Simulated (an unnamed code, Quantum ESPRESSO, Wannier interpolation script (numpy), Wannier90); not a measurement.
# Is NbH topological?

Do the filled bands of NbH carry a topological index?

Method: PBE, plane waves, spinors with spin–orbit coupling, in the unnamed code.

## (1) Starting point

Symmetry: I4/mmm, No. 139, tetragonal system. Conventional cell: a = 3.214 Å, b = 3.214 Å, c = 3.969 Å, α = 90.00°, β = 90.00°, γ = 90.00°. Nearest to Nb lie 6 H at 1.98 to 2.27 Å. Nearest to H lie 6 Nb at 1.98 to 2.27 Å. Farther neighbours are not listed.

Structure file:

```cif
data_structure
_symmetry_space_group_name_H-M 'P 1'
_symmetry_Int_Tables_number 1
_cell_length_a 3.0170
_cell_length_b 3.0170
_cell_length_c 3.0170
_cell_angle_alpha 115.632
_cell_angle_beta 115.632
_cell_angle_gamma 97.749
_cell_volume 20.50
loop_
_atom_site_label
_atom_site_type_symbol
_atom_site_fract_x
_atom_site_fract_y
_atom_site_fract_z
_atom_site_occupancy
Nb1 Nb 0.00000 0.00000 0.00000 1
H2 H 0.50000 0.50000 0.00000 1
```

The cell is taken from the Materials Project. The cell comes from a database of computed structures and need not be a phase that has been made.

## (2) SCF on spinors, the unnamed code

Spin–orbit coupling can change the order of the bands, so the run uses two-component states.

input.yaml

```yaml
crystal:
  lattice:
    - [-1.606964, 1.606964, 1.984301]
    - [1.606964, -1.606964, 1.984301]
    - [1.606964, 1.606964, -1.984301]
  atoms:
    - { symbol: Nb, position: [0.0, 0.0, 0.0] }
    - { symbol: H, position: [0.5, 0.5, 0.0] }
kpoints:
  mp_grid: { grid: [9, 9, 9] }
  band_path:
    path:
      - [0.0, 0.0, 0.0]
      - [0.0, 0.0, 0.5]
      - [0.25, 0.25, 0.25]
      - [0.0, 0.5, 0.0]
      - [0.0, 0.0, 0.0]
      - [0.5, 0.5, -0.5]
    npoints: 15
scf:
  occupations: { method: fermi_dirac, width: 0.05 }
  n_extra_bands: 16
  max_iter: 120
hamiltonian:
  xc: pbe
magnetization:
  noncollinear: true
  spin_orbit: true
output:
  write_bands: true
  eigenvalues: true
checkpoint:
  write: ck
```

Command:

```bash
> dft run input.yaml --threads 2 --pin off --max-ram 6144MiB --backend cpu --events-out ev --progress --plain --runs-dir out
```

Numbers of over 12 decimals in the logs are rounded to 6 here.

The log of the run:

```text
scf.n_extra_bands = 16 over 14 filled bands (N_el = 14.0): the run solves 30 bands
Engine: dft, aarch64-unknown-linux-gnu
Pseudopotentials: kind: paw_fr
Pseudopotential: Nb, paw_fr, valence charge 13, recommended cutoff 420 eV (normal), Nb.paw#standard-fr
Pseudopotential: H, paw_fr, valence charge 1, recommended cutoff 420 eV (normal), H.paw#standard-fr
Functional definition: PBE
[...]
k-point 0: bands = [... 10 lower, 16.1754, 16.1754, 16.2410, 16.2410, 17.5664, 17.5664, 17.8745, 17.8745, ... 12 higher]
  k-point 1: bands = [... 10 lower, 15.8087, 15.8087, 16.6108, 16.6108, 17.3020, 17.3020, 17.7825, 17.7825, ... 12 higher]
  k-point 2: bands = [... 10 lower, 14.9593, 14.9593, 16.1572, 16.1572, 17.7800, 17.7800, 18.3625, 18.3625, ... 12 higher]
  k-point 74: bands = [... 10 lower, 13.4515, 13.4515, 19.1771, 19.1771, 19.9262, 19.9262, 20.9779, 20.9779, ... 12 higher]
[key lines of the parts left out:]
SCF converged after 7 iterations
Magnetization: |M| = 0.0000 μB,  M = (+0.0000, +0.0000, +0.0000) μB
Free energy (F): -4569.429785 eV
Fermi energy:    16.916645 eV
```

Wall time 4.9 s (2 threads of Arm Neoverse V2, shared host); peak memory 0.36 GiB.

Read from the output:

| Property | Result |
| --- | --- |
| Fermi energy | 16.92 eV |

The run, held to time reversal, converged; its Fermi energy lies at 16.92 eV on this program's zero.

## (3) Topological invariants

The run restarts from the converged density, follows the filled states over planes of the zone, and reads parities where the symmetry of the state allows it.

input.yaml, the sections that differ from step 2:

```yaml
kpoints:
  mp_grid: { grid: [9, 9, 9] }
checkpoint:
  read: ck
output:
  topological_invariants: true
# crystal, scf, hamiltonian, magnetization: as in step 2
```

The log of the run:

```text
[...]
Crystal: 2 atoms, lattice volume = 20.497 Å³
Basis set: ecut = 420 eV, 395 PW (Γ)
Bands: 30, of which v1, the nominal top of the filled ones, is band 14 counted from 1 (13 counted from 0)
Symmetry: 16 space group operations + 16 with time reversal
[...]
k-points: 75 of 729
[...]
Z2 = 1;(000), z4 = 3
  bands 14 and 15 are separated throughout the zone, as estimated from the states at the SCF's k-points
  smallest direct gap kept (no minimum is searched for): 0.0079 eV, known to 2.6e-4 eV, at k = (0.5000, 0.5000, 0.5000) in reciprocal vectors
  plane       ν
  k1 = 0      1
  k1 = 1/2    0
  k2 = 0      1
  k2 = 1/2    0
  k3 = 0      1
  k3 = 1/2    0
[key lines of the parts left out:]
Converged-ψ floor refinement (derivative, response, wavefunction or occupation consumer): ⟨swp⟩=5.6  Hψ=9855  notcnv=0
SCF converged after 2 iterations
Magnetization: |M| = 0.0000 μB,  M = (+0.0000, +0.0000, +0.0000) μB
Free energy (F): -4569.429785 eV
Fermi energy:    16.916642 eV
```

It took 84 s on 2 threads; peak memory 0.48 GiB; 2.8 min of CPU time.

Planes of the zone:

```
normal   place  result
    b1  centre   ν = 1
    b1    face   ν = 0
    b2  centre   ν = 1
    b2    face   ν = 0
    b3  centre   ν = 1
    b3    face   ν = 0
```

Odd-parity filled bands at the time-reversal-invariant points:

```csv
k,odd bands
"(0.0, 0.0, 0.0)",6
"(0.0, 0.0, 0.5)",8
"(0.0, 0.5, 0.0)",8
"(0.0, 0.5, 0.5)",8
"(0.5, 0.0, 0.0)",8
"(0.5, 0.0, 0.5)",8
"(0.5, 0.5, 0.0)",8
"(0.5, 0.5, 0.5)",8
```

A strong index of 1 means protected surface states on every face. But these bands overlap the next ones in energy by 3.56 eV, so the system conducts: the index belongs to the lowest 14 bands, and no quantised response follows.

## (4) What came out

| Item | Value |
| --- | --- |
| direct gap above the lowest 14 bands | open |
| Z₂ indices | 1;(000) |
| Z₄ index from parities | 3 |

A strong index of 1 means protected surface states on every face. But these bands overlap the next ones in energy by 3.56 eV, so the system conducts: the index belongs to the lowest 14 bands, and no quantised response follows. Semilocal functionals can invert narrow gaps falsely. The cell comes from a database of computed structures and need not be a phase that has been made.

[Logs and program files are shortened in this print: banners, set-up blocks, solver, clock and traceback lines can be left out without a mark of their own.]

[Logs are printed without paths, hosts, clocks, repeated set-up lines and the standing remarks that a program may print on its own settings, such as how far it seeks lower states.]

[Hosts, paths, dates, database ids (printed as entryN), source tags and the programs' standing remarks are cut or masked in the printed files.]

[Where a cell is said to come from a database of computed structures, the database is the Materials Project.]

[Lattice constants of own cells that a recipe calls measured were typed without a cited source.]

[This study's Quantum ESPRESSO runs used version 7.5.]
